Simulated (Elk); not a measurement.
**RbBr (Fm-3m): optical spectra by all-electron TDDFT kernels and BSE**

Wanted: ε₂ and ε(0) of RbBr (Fm-3m) at five levels, with cost.

Calculated with Elk 11.2.3 (patched build); PBE with a scissors shift, linear response and BSE, all-electron APW+lo.

The database entry behind the starting cell differs from later determinations by our own check (about 0.5 % short), so it need not match the best structure at ambient conditions.

## 1. The starting structure

It takes space group Fm-3m (No. 225, cubic). Conventional cell: a = 6.854 Å, b = 6.854 Å, c = 6.854 Å, α = 90.00°, β = 90.00°, γ = 90.00°. Rb has 6 Br at 3.43 Å nearest. Nearest to Br lie 6 Rb at 3.43 Å. Farther neighbours and most contacts between anions are not listed.

The cell and positions come from the Crystallography Open Database and are kept as given unless a step says otherwise.

## 2. Ground state

The input, elk.in:

```
tasks
  0

xctype
  20

rgkmax
  7.0

gmaxvr
  14.0

lmaxo
  7

lorbcnd
  .true.

tshift
  .false.

ngridk
  6 6 6

swidth
  0.0005

maxscl
  80

sppath
  './'

avec
  -0.0000000000 6.4760914291 6.4760914291
  6.4760914291 -0.0000000000 6.4760914291
  6.4760914291 6.4760914291 -0.0000000000

atoms
  2
  'Rb.in'
  1
  0.0000000000 0.0000000000 0.0000000000
  'Br.in'
  1
  0.5000000000 0.5000000000 0.5000000000
```

Launch:

```console
OMP_NUM_THREADS=8 elk > log
```

Numbers of over 12 decimals in the logs are rounded to 6 here.

Log:

```text
┌─────────────────────────┐
│ Elk code version 11.2.3 │
└─────────────────────────┘

All units are atomic (Hartree, Bohr, etc.)

┌─────────────────────────────────────────────────┐
│ Ground-state run starting from atomic densities │
└─────────────────────────────────────────────────┘

Lattice vectors :
  -0.000000000       6.476091429       6.476091429
   6.476091429      -0.000000000       6.476091429
   6.476091429       6.476091429      -0.000000000

Reciprocal lattice vectors :
 -0.4851062849      0.4851062849      0.4851062849
  0.4851062849     -0.4851062849      0.4851062849
  0.4851062849      0.4851062849     -0.4851062849

Unit cell volume      :    543.2114431
Brillouin zone volume :   0.4566365760

Muffin-tin inner radius fraction :   0.1000000000E-01

Nuclei treated as point charges

Species : 1 (Rb)
 parameters loaded from : Rb.in
 name : rubidium
 nuclear charge    :   -37.00000000
 electronic charge :    37.00000000
 atomic mass :    155798.2686
 muffin-tin radius :    2.600000000
 number of radial points in muffin-tin :   1193
 inner part over the whole radius :   0.9947532429E-02
 number on inner part of muffin-tin    :    847
 approximate nuclear radius :   0.7999050501E-04
 number of mesh points to nuclear radius :    413
 atomic positions (lattice), magnetic fields (Cartesian) :
  1 :   0.00000000  0.00000000  0.00000000    0.00000000  0.00000000  0.00000000

Species : 2 (Br)
 parameters loaded from : Br.in
 name : bromine
 nuclear charge    :   -35.00000000
 electronic charge :    35.00000000
 atomic mass :    145656.0816
 muffin-tin radius :    2.400000000
 number of radial points in muffin-tin :    993
 inner part over the whole radius :   0.9934012010E-02
 number on inner part of muffin-tin    :    703
 approximate nuclear radius :   0.7858070945E-04
 number of mesh points to nuclear radius :    344
 atomic positions (lattice), magnetic fields (Cartesian) :
  1 :   0.50000000  0.50000000  0.50000000    0.00000000  0.00000000  0.00000000

Total number of atoms per unit cell :    2
Total muffin-tin volume :    131.5280124
 ratio of muffin-tin to unit cell volume :   0.2421304155

Spin treatment :
 spin-unpolarised

Number of Bravais lattice symmetries :   48
Number of crystal symmetries         :   48
Crystal has inversion symmetry
Real symmetric eigensolver will be used

k-point grid :      6     6     6
k-point offset :    0.000000000       0.000000000       0.000000000
k-point set is reduced with full crystal symmetry group
Total number of k-points :       16

Muffin-tin radius times maximum |G+k| :    7.000000000
 using average radius
Maximum |G+k| for APW functions       :    2.800000000
Maximum (1/2)|G+k|²                   :    3.920000000
Maximum |G| for potential and density :    14.00000000
Constant for pseudocharge density :    9
 order of it for each species :   16  16
[...]
Kohn-Sham potential initialised from atomic data

┌──────────────────────────────┐
│ Self-consistent loop started │
└──────────────────────────────┘

┌─────────────────┐
│ Loop number : 1 │
└─────────────────┘

Energies :
 Fermi                       :    -0.120925
 sum of occupied eigenvalues :     -3273.6433871949
 electron kinetic            :      5739.6972764013
 core electron kinetic       :      5464.9159591836
 Coulomb                     :     -11135.079582911
 Coulomb potential           :     -8753.7649557483
 nuclear-nuclear             :     -568.07182824793
 electron-nuclear            :     -12388.263014485
 Hartree                     :      1821.2552598215
 Madelung                    :     -6758.1971050369
 xc potential                :     -259.57570784785
 exchange                    :     -189.74626929764
 correlation                 :     -3.535380
 electron entropic           :    -0.10594635238098E-11
 total energy                :     -5588.6639553376

Density of states at Fermi energy :   0.1998993121E-06
 (states/Hartree/unit cell)

Estimated indirect band gap :   0.1771519227
 from k-point 1 to k-point 1
Estimated direct band gap   :   0.1771519227
 at k-point 1

Charges :
 core                        :    46.00000000
 valence                     :    26.00000000
 interstitial                :    3.028374809
 muffin-tins (core leakage)
  species : 1 (Rb)
   atom 1                    :    35.34064242     (  0.9279951968E-04)
  species : 2 (Br)
   atom 1                    :    33.63098277     (  0.2268290168E-04)
 total in muffin-tins        :    68.97162519
 total calculated charge     :    71.99980326
 total charge                :    72.00000000
 error                       :   0.1967423531E-03

[... loops left out ...]

┌──────────────────┐
│ Loop number : 15 │
└──────────────────┘

Energies :
 Fermi                       :    -0.26242414515778E-02
 sum of occupied eigenvalues :     -3266.1888773760
 electron kinetic            :      5738.9926726059
 core electron kinetic       :      5464.2190575899
 Coulomb                     :     -11134.017568162
 Coulomb potential           :     -8753.6079950378
 nuclear-nuclear             :     -568.07182824793
 electron-nuclear            :     -12386.227000951
 Hartree                     :      1820.2812610373
 Madelung                    :     -6757.2135706431
 xc potential                :     -251.57355494412
 exchange                    :     -189.69555729495
 correlation                 :     -3.535217
 electron entropic           :    -0.10414658892320E-11
 total energy                :     -5588.2556696307

Density of states at Fermi energy :   0.1999041494E-06
 (states/Hartree/unit cell)

Estimated indirect band gap :   0.1610047198
 from k-point 1 to k-point 1
Estimated direct band gap   :   0.1610047198
 at k-point 1

Charges :
 core                        :    46.00000000
 valence                     :    26.00000000
 interstitial                :    3.071850309
 muffin-tins (core leakage)
  species : 1 (Rb)
   atom 1                    :    35.40337289     (  0.9266371863E-04)
  species : 2 (Br)
   atom 1                    :    33.52477680     (  0.2297328306E-04)
 total in muffin-tins        :    68.92814969
 total calculated charge     :    71.99981289
 total charge                :    72.00000000
 error                       :   0.1871080763E-03

┌──────────────────────────────┐
│ Self-consistent loop stopped │
└──────────────────────────────┘

Wrote STATE.OUT
```

Wall time 7.2 s (8 threads of Intel Xeon Platinum 8488C (Sapphire Rapids), shared host); peak memory 0.18 GiB; 21 s of CPU time.

Gap 4.38 eV, least direct gap 4.38 eV on this mesh.

## 3. TB09 potential

The TB09 potential is fitted to give wider gaps than a GGA at the cost of a density functional; the difference of the two least direct gaps sets the scissors shift.

Changes to elk.in since step 2:

```diff
@@ -4,3 +4,3 @@
 xctype
-  20
+  100 208 12
 
@@ -28,3 +28,12 @@
 maxscl
-  80
+  35
+
+mixtype
+  3
+
+epspot
+  1.e-5
+
+epsengy
+  1.0
```

Launch:

```console
OMP_NUM_THREADS=8 elk > log
```

Log:

```text
┌─────────────────────────┐
│ Elk code version 11.2.3 │
└─────────────────────────┘

All units are atomic (Hartree, Bohr, etc.)

┌─────────────────────────────────────────────────┐
│ Ground-state run starting from atomic densities │
└─────────────────────────────────────────────────┘

Lattice vectors :
  -0.000000000       6.476091429       6.476091429
   6.476091429      -0.000000000       6.476091429
   6.476091429       6.476091429      -0.000000000

Reciprocal lattice vectors :
 -0.4851062849      0.4851062849      0.4851062849
[...]
valence                     :    26.00000000
 interstitial                :    2.824374689
 muffin-tins (core leakage)
  species : 1 (Rb)
   atom 1                    :    35.48577848     (  0.8645667636E-04)
  species : 2 (Br)
   atom 1                    :    33.68984683     (  0.2084505281E-04)
 total in muffin-tins        :    69.17562531
 total calculated charge     :    71.99981483
 total charge                :    72.00000000
 error                       :   0.1851730426E-03

Tran-Blaha '09 constant c :    1.356951442

┌──────────────────────────────┐
│ Self-consistent loop stopped │
└──────────────────────────────┘

Wrote STATE.OUT
[key lines of the parts left out:]
total energy                :     -5394.6131089052
```

It took 29 s on 8 threads; peak memory 0.24 GiB.

Gap 6.85 eV, least direct gap 6.85 eV on this mesh. The potential's own target was not met, but the gap had settled. The shift taken is 2.464 eV.

## 4. Shifted mesh for spectra

Spectra converge faster on a mesh shifted off the symmetry points, so the states are solved again there.

Changes to elk.in since step 3:

```diff
@@ -4,3 +4,3 @@
 xctype
-  100 208 12
+  20
 
@@ -22,3 +22,3 @@
 ngridk
-  6 6 6
+  4 4 4
 
@@ -28,12 +28,9 @@
 maxscl
-  35
+  80
 
-mixtype
-  3
+vkloff
+  0.05 0.15 0.25
 
-epspot
-  1.e-5
-
-epsengy
-  1.0
+nempty
+  10
```

Launch:

```console
OMP_NUM_THREADS=8 elk > log
```

Log:

```text
┌─────────────────────────┐
│ Elk code version 11.2.3 │
└─────────────────────────┘

All units are atomic (Hartree, Bohr, etc.)

┌─────────────────────────────────────────────────┐
│ Ground-state run starting from atomic densities │
└─────────────────────────────────────────────────┘

Lattice vectors :
  -0.000000000       6.476091429       6.476091429
   6.476091429      -0.000000000       6.476091429
   6.476091429       6.476091429      -0.000000000

Reciprocal lattice vectors :
 -0.4851062849      0.4851062849      0.4851062849
[...]
Charges :
 core                        :    46.00000000
 valence                     :    26.00000000
 interstitial                :    3.071869262
 muffin-tins (core leakage)
  species : 1 (Rb)
   atom 1                    :    35.40333311     (  0.9266310108E-04)
  species : 2 (Br)
   atom 1                    :    33.52479763     (  0.2297335593E-04)
 total in muffin-tins        :    68.92813074
 total calculated charge     :    71.99981837
 total charge                :    72.00000000
 error                       :   0.1816282476E-03

┌──────────────────────────────┐
│ Self-consistent loop stopped │
└──────────────────────────────┘

Wrote STATE.OUT
[key lines of the parts left out:]
total energy                :     -5588.2556419859
```

Elapsed: 12 s, on 8 threads; peak memory 0.2 GiB.

Gap 4.46 eV, least direct gap 4.46 eV on this mesh.

## 5. Independent particles

The simplest spectrum: a sum over transitions, no local fields.

Changes to elk.in since step 4:

```diff
@@ -1,3 +1,4 @@
 tasks
-  0
+  120
+  121
 
@@ -24,8 +25,2 @@
 
-swidth
-  0.0005
-
-maxscl
-  80
-
 vkloff
@@ -35,2 +30,20 @@
   10
+
+swidth
+  0.00551
+
+scissor
+  0.09055
+
+gmaxrf
+  2.5
+
+wplot
+  316 100 0
+  0.0 0.5823
+
+optcomp
+  1 1
+  2 2
+  3 3
```

Launch:

```console
OMP_NUM_THREADS=8 elk > log
```

Log:

```text
┌─────────────────────────────────┐
│ Elk code version 11.2.3 started │
└─────────────────────────────────┘

Info(readinput): the functional depends on the density's gradient
 muffin-tin radial points multiplied by    2.00000
 (not where nrmtscf is given)

┌────────────────────┐
│ Current task : 120 │
└────────────────────┘

Info(genpmat): 1 of 64 k-points
Info(genpmat): 2 of 64 k-points
[... further progress lines ...]

Info(writepmat):
 momentum matrix elements written to file PMAT.OUT

┌────────────────────┐
│ Current task : 121 │
└────────────────────┘
Info(dielectric): 1 of 64 k-points
Info(dielectric): 2 of 64 k-points
[... further progress lines ...]

Info(dielectric):
 dielectric tensor written to EPSILON_ij.OUT
 optical conductivity written to SIGMA_ij.OUT
 for components
  i = 1, j = 1
  i = 2, j = 2
  i = 3, j = 3

┌──────────────────┐
│ Elk code stopped │
└──────────────────┘
```

Wall time 2.3 s (8 threads); peak memory 0.13 GiB.

ε(0) = 2.39, tallest peak 4.05 at 11.63 eV.

## 6. RPA with local fields

Local fields come in through the Hartree kernel.

Changes to elk.in since step 5:

```diff
@@ -1,4 +1,3 @@
 tasks
-  120
-  121
+  320
 
@@ -38,3 +37,3 @@
 gmaxrf
-  2.5
+  1.5
 
@@ -48,2 +47,5 @@
   3 3
+
+fxctype
+  1
```

Launch:

```console
OMP_NUM_THREADS=8 elk > log
```

Log:

```text
┌─────────────────────────────────┐
│ Elk code version 11.2.3 started │
└─────────────────────────────────┘

Info(readinput): the functional depends on the density's gradient
 muffin-tin radial points multiplied by    2.00000
 (not where nrmtscf is given)

┌────────────────────┐
│ Current task : 320 │
└────────────────────┘
Info(tddftlr): 1 of 64 k-points
Info(tddftlr): 2 of 64 k-points
[... further progress lines ...]

Info(tddftlr):
 Dielectric tensor written to EPSILON_TDDFT_ij.OUT
 Inverse written to EPSINV_TDDFT_ij.OUT
 Macroscopic part written to EPSM_TDDFT_ij.OUT
 for components
  i = 1, j = 1
  i = 2, j = 2
  i = 3, j = 3

 Faraday angle parameters Δδ and Δβ written to FARADAY.OUT
 MOKE Kerr angle written to KERR_TDDFT.OUT
 Magnetic linear dichroism (MLD) spectrum written to MLD.OUT

 Note that the q-vector is zero and therefore the head of the
 tensor is a 3 × 3 matrix and the wings are 3 × ngrf matrices

┌──────────────────┐
│ Elk code stopped │
└──────────────────┘
```

The job ended after 5.3 s (8 threads; peak memory 0.14 GiB; 33 s of CPU time).

ε(0) = 2.09, tallest peak 2.69 at 9.78 eV.

## 7. Bootstrap kernel

The bootstrap kernel is long-ranged and tied to the screening, and can bind an exciton.

Changes to elk.in since step 6:

```diff
@@ -49,3 +49,3 @@
 fxctype
-  1
+  210
```

Launch:

```console
OMP_NUM_THREADS=8 elk > log
```

Log:

```text
┌─────────────────────────────────┐
│ Elk code version 11.2.3 started │
└─────────────────────────────────┘

Info(readinput): the functional depends on the density's gradient
 muffin-tin radial points multiplied by    2.00000
 (not where nrmtscf is given)

┌────────────────────┐
│ Current task : 320 │
└────────────────────┘
Info(tddftlr): 1 of 64 k-points
Info(tddftlr): 2 of 64 k-points
[... further progress lines ...]
Info(tddftlr): done 10 bootstrap iterations
 head of matrix v⁻¹⸍² f_xc v⁻¹⸍² :   0.2878054768
  multiplied by -4π gives α :   -3.616670286
Info(tddftlr): done 20 bootstrap iterations
 head of matrix v⁻¹⸍² f_xc v⁻¹⸍² :   0.2876613864
  multiplied by -4π gives α :   -3.614859592

Info(tddftlr):
 Dielectric tensor written to EPSILON_TDDFT_ij.OUT
 Inverse written to EPSINV_TDDFT_ij.OUT
 Macroscopic part written to EPSM_TDDFT_ij.OUT
 for components
  i = 1, j = 1
  i = 2, j = 2
  i = 3, j = 3

 Faraday angle parameters Δδ and Δβ written to FARADAY.OUT
 MOKE Kerr angle written to KERR_TDDFT.OUT
 Magnetic linear dichroism (MLD) spectrum written to MLD.OUT

 Note that the q-vector is zero and therefore the head of the
 tensor is a 3 × 3 matrix and the wings are 3 × ngrf matrices

┌──────────────────┐
│ Elk code stopped │
└──────────────────┘
```

Run time: 6.8 s. Hardware: 8 threads; peak memory 0.14 GiB; 41 s of CPU time.

ε(0) = 2.47, tallest peak 4.65 at 7.92 eV.

## 8. Adiabatic LDA kernel

A local kernel lacks the 1/q² term that binds excitons in a solid.

Changes to elk.in since step 7:

```diff
@@ -49,3 +49,3 @@
 fxctype
-  210
+  3
```

Launch:

```console
OMP_NUM_THREADS=8 elk > log
```

Log:

```text
┌─────────────────────────────────┐
│ Elk code version 11.2.3 started │
└─────────────────────────────────┘

Info(readinput): the functional depends on the density's gradient
 muffin-tin radial points multiplied by    2.00000
 (not where nrmtscf is given)

┌────────────────────┐
│ Current task : 320 │
└────────────────────┘
Info(tddftlr): 1 of 64 k-points
Info(tddftlr): 2 of 64 k-points
[... further progress lines ...]

Info(tddftlr):
 Dielectric tensor written to EPSILON_TDDFT_ij.OUT
 Inverse written to EPSINV_TDDFT_ij.OUT
 Macroscopic part written to EPSM_TDDFT_ij.OUT
 for components
  i = 1, j = 1
  i = 2, j = 2
  i = 3, j = 3

 Faraday angle parameters Δδ and Δβ written to FARADAY.OUT
 MOKE Kerr angle written to KERR_TDDFT.OUT
 Magnetic linear dichroism (MLD) spectrum written to MLD.OUT

 Note that the q-vector is zero and therefore the head of the
 tensor is a 3 × 3 matrix and the wings are 3 × ngrf matrices

┌──────────────────┐
│ Elk code stopped │
└──────────────────┘
```

Elapsed: 6.4 s, on 8 threads; peak memory 0.14 GiB; 35 s of CPU time.

ε(0) = 2.18, tallest peak 3.09 at 12.39 eV.

## 9. Inverse dielectric matrix

The static inverse dielectric matrix screens the electron-hole attraction in the next steps.

Changes to elk.in since step 8:

```diff
@@ -1,3 +1,3 @@
 tasks
-  320
+  180
 
@@ -37,3 +37,3 @@
 gmaxrf
-  1.5
+  2.5
 
@@ -47,5 +47,2 @@
   3 3
-
-fxctype
-  3
```

Launch:

```console
OMP_NUM_THREADS=8 elk > log
```

Log:

```text
┌─────────────────────────────────┐
│ Elk code version 11.2.3 started │
└─────────────────────────────────┘

Info(readinput): the functional depends on the density's gradient
 muffin-tin radial points multiplied by    2.00000
 (not where nrmtscf is given)

┌────────────────────┐
│ Current task : 180 │
└────────────────────┘

Info(epsinv): 1 of 8 q-points
Info(epsinv): 2 of 8 q-points
[... further progress lines ...]

Info(writeepsinv):
 inverse RPA dielectric function, ϵ⁻¹(G,G',q,w), written to EPSINV.OUT

┌──────────────────┐
│ Elk code stopped │
└──────────────────┘
```

The job ended after 71 s (8 threads; peak memory 0.14 GiB).

## 10. BSE

Light makes an electron and a hole together. The Bethe-Salpeter equation adds their screened attraction and their exchange, in a window of bands around the gap.

Changes to elk.in since step 9:

```diff
@@ -1,3 +1,5 @@
 tasks
-  180
+  185
+  186
+  187
 
@@ -48,2 +50,8 @@
 
+nvbse
+  3
+
+ncbse
+  3
+
 sppath
```

Launch:

```console
OMP_NUM_THREADS=8 elk > log
```

Log:

```text
┌─────────────────────────────────┐
│ Elk code version 11.2.3 started │
└─────────────────────────────────┘

Info(readinput): the functional depends on the density's gradient
 muffin-tin radial points multiplied by    2.00000
 (not where nrmtscf is given)

┌────────────────────┐
│ Current task : 185 │
└────────────────────┘

Info(writehmlbse): setting up BSE Hamiltonian matrix
Info(hmlxbse): 1 of 64 k-points
Info(hmlxbse): 2 of 64 k-points
[... further progress lines ...]

Info(writehmlbse): BSE Hamiltonian matrix written to HMLBSE.OUT

┌────────────────────┐
│ Current task : 186 │
└────────────────────┘
Info(writeevbse): diagonalising the BSE Hamiltonian matrix

Info(writeevbse):
 BSE eigenvectors and eigenvalues written to EVBSE.OUT
 BSE eigenvalues written to EIGVAL_BSE.OUT

┌────────────────────┐
│ Current task : 187 │
└────────────────────┘

Info(dielectric_bse):
 dielectric tensor written to EPSILON_BSE_ij.OUT
 for components
  i = 1, j = 1
  i = 2, j = 2
  i = 3, j = 3

┌──────────────────┐
│ Elk code stopped │
└──────────────────┘
```

The job ended after 44 s (8 threads; peak memory 0.17 GiB; 3.9 min of CPU time).

ε(0) = 1.85, tallest peak 4.1 at 7.07 eV; lowest state 5.743 eV.

The ε₂, BSE has structure finer than the step of the table below, so its rows give means over 0.5 eV, whole bins alone (the curve runs from 0 to 15.8 eV). Peaks (eV: height): 5.77: 3.97, 6.57: 4.00, 7.07: 4.1, 8.67: 1.91, 10.03: 1.94.

Broadening 0.15 eV; scissors 2.46 eV from TB09; shifted mesh; transition window only; mean of xx, yy and zz. Limits: finite bands, cutoff and mesh; exciton not shown settled in the k mesh. Table of ε₂, BSE by photon energy; means over each step:

photon energy (eV), ε₂, BSE and a bar:
```
      0.5       0.00 
      1.0       0.01 
      1.5       0.01 
      2.0       0.01 
      2.5       0.02 
      3.0       0.03 
      3.5       0.04 
      4.0       0.06 #
      4.5       0.10 #
      5.0       0.23 ##
      5.5       1.57 ################
      6.0       1.91 ###################
      6.5       2.69 ###########################
      7.0       2.98 ##############################
      7.5       1.60 ################
      8.0       1.52 ###############
      8.5       1.47 ###############
      9.0       1.14 ###########
      9.5       0.74 #######
     10.0       1.55 ################
     10.5       1.01 ##########
     11.0       0.48 #####
     11.5       0.17 ##
     12.0       0.06 #
     12.5       0.03 
     13.0       0.02 
     13.5       0.02 
     14.0       0.01 
     14.5       0.01 
     15.0       0.01 
     15.5       0.01
```

(Continued in part 2 of 2.)

[Paths, hosts, dates, memory and timing lines, banners, echoed tables and standing remarks are left out of the program output.]

[Logs are printed without paths, hosts, clocks, repeated set-up lines and the standing remarks that a program may print on its own settings, such as how far it seeks lower states.]

[Runs of the session that timed out or met a known fault of the program may be left out.]

[Hosts, paths, dates, database ids (printed as entryN), source tags and the programs' standing remarks are cut or masked in the printed files.]
